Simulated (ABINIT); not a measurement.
Two runs on VBiO4 (Clinobisvanite).

It takes space group C2/c (No. 15, monoclinic). Conventional cell: a = 7.247 Å, b = 11.697 Å, c = 5.090 Å, α = 90.00°, β = 134.22°, γ = 90.00°. Nearest to V lie 4 O at 1.69 to 1.77 Å. Nearest to Bi lie 8 O at 2.35 to 2.63 Å. Nearest to O lie 1 V at 1.77 Å and 2 Bi at 2.35 to 2.37 Å. O has 1 V at 1.69 Å and 2 Bi at 2.52 to 2.63 Å nearest. Farther neighbours and most contacts between anions are not listed.

```xyz
12
Lattice="3.6236 -5.8486 0.0000 3.6236 5.8486 0.0000 -3.5500 0.0000 3.6474" Properties=species:S:1:pos:R:3 pbc="T T T"
V     0.9611   -4.3280    2.7355
V     2.7361    4.3280    0.9118
Bi    0.9611    1.5616    2.7355
Bi    2.7361   -1.5616    0.9118
O     2.4175   -3.4132    2.3300
O    -0.4954   -3.4132    3.1411
O     1.2796    3.4132    1.3174
O     4.1926    3.4132    0.5063
O     2.3896   -0.5930    3.2082
O    -0.4675   -0.5930    2.2628
O     1.3076    0.5930    0.4391
O     4.1646    0.5930    1.3846
```

The cell and positions come from the Crystallography Open Database and are kept as given unless a step says otherwise. Spin-orbit coupling is left out unless a run names it.

The first (ABINIT, G0W0 on LDA, norm-conserving files, 2×2×4 mesh, 143 bands, screening to 89.8 eV, Godby-Needs plasmon pole) moved the gap on the mesh from 2.32 eV to 3.71 eV.

What gap does the second give (ABINIT, evGW0 on LDA, norm-conserving files, 2×2×4 mesh, 143 bands, screening to 89.8 eV, Godby-Needs plasmon pole, carried to self-consistency)?

3.99 eV, that is +0.28 eV from the first. Updating the levels in G widens the gap a little.

The 2×2×4 mesh is coarse for this cell, which bears on the long-range parts of exchange and screening.

Where an edge is built on 6p states of lead, bismuth or thallium, scalar-relativistic gaps usually stand too wide, by a few tenths to over one eV.

Wall times in the study that this comes from, which may hold more runs than are used here (ABINIT, LDA, VBiO4, 12 atoms, cutoff 42 Ha), all on 4 MPI ranks of Arm Neoverse V2, shared host:

| run | k-mesh | bands | screening cutoff | frequencies | runs | wall time |
| --- | --- | --- | --- | --- | --- | --- |
| SCF | 4×4×4 | – | – | – | 1 | 7.1 min |
| states at fixed density | 2×2×4 | 157 | – | – | 1 | 4.2 min |
| screening | 2×2×4 | 143 | 3.3 Ha | plasmon pole | 1 | 4.7 min |
| G0W0 self-energy | 2×2×4 | 143 | 3.3 Ha | plasmon pole | 1 | 34 s |
| evGW0 self-energy, one cycle | 2×2×4 | 143 | 3.3 Ha | plasmon pole | 3 | 10 min each |

Each time is that of one step. Some steps read the files of earlier runs, which need not all be listed here.

[Paths, hosts, dates, memory and timing lines, banners, echoed tables and standing remarks are left out of the program output.]

[Logs are printed without paths, hosts, clocks, repeated set-up lines and the standing remarks that a program may print on its own settings, such as how far it seeks lower states.]

[Runs of the session that timed out or met a known fault of the program may be left out.]

[Hosts, paths, dates, database ids (printed as entryN), source tags and the programs' standing remarks are cut or masked in the printed files.]

[G0W0 gaps are taken among the corrected bands and points alone; a level outside them can change the order at an edge.]

[Where the unnamed code stands beside ABINIT at settings called matched, ABINIT's density can come from a denser mesh and the files from another edition; pairs whose starting gaps differed by over 0.03 eV were left out, so agreement reads better than it is.]
